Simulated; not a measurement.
Consider PrO2 (Fm-3m).

The database entry behind the starting cell differs from later determinations by our own check (0.1 to 0.3 % short, probably kX units), so it need not match the best structure at ambient conditions.

It takes space group Fm-3m (No. 225, cubic). Conventional cell: a = 5.381 Å, b = 5.381 Å, c = 5.381 Å, α = 90.00°, β = 90.00°, γ = 90.00°. Pr has 8 O at 2.33 Å nearest. Nearest to O lie 4 Pr at 2.33 Å. Farther neighbours and most contacts between anions are not listed.

```xyz
3
Lattice="-2.6905 -2.6905 0.0000 -2.6905 0.0000 -2.6905 0.0000 -2.6905 -2.6905" Properties=species:S:1:pos:R:3 pbc="T T T"
Pr    0.0000    0.0000    0.0000
O    -1.3453   -1.3453   -1.3453
O    -4.0358   -4.0358   -4.0358
```

The cell and positions come from the Crystallography Open Database and are kept as given unless a step says otherwise. The program's search for lower electronic states was switched off, so nothing shows that the state found is the lowest. Spin-orbit coupling is left out unless a run names it. PAW set soft_2, made with PBE.

A constrained-RPA run (non-magnetic LDA; Pr f, bands v1 to c6, 6×6×6 mesh, medium accuracy) builds 7 functions on bands 1.2 eV wide, with 1.0 electrons in the window. The bare on-site interaction is 24.0 eV and the bare J 0.65 eV.

What U and J survive the screening?

On the Pr f shell, U = 3.27 eV (14 % of the bare value), U′ = 2.25 eV, J = 0.48 eV.

The parent state is non-magnetic and the interaction static (zero frequency); U depends on the window and the orbitals, so it belongs to this model alone.

The run (SCF and constrained RPA, LDA, PrO2, 3 atoms, k-mesh 12×12×12, cutoff 420 eV, screening k-mesh 6×6×6) took 4.1 min on 8 threads of Arm Neoverse V1, shared host.

[Paths, hosts, dates, memory and timing lines, banners, echoed tables and standing remarks are left out of the program output.]

[Logs are printed without paths, hosts, clocks, repeated set-up lines and the standing remarks that a program may print on its own settings, such as how far it seeks lower states.]

[Runs of the session that timed out or met a known fault of the program may be left out.]

[Hosts, paths, dates, database ids (printed as entryN), source tags and the programs' standing remarks are cut or masked in the printed files.]
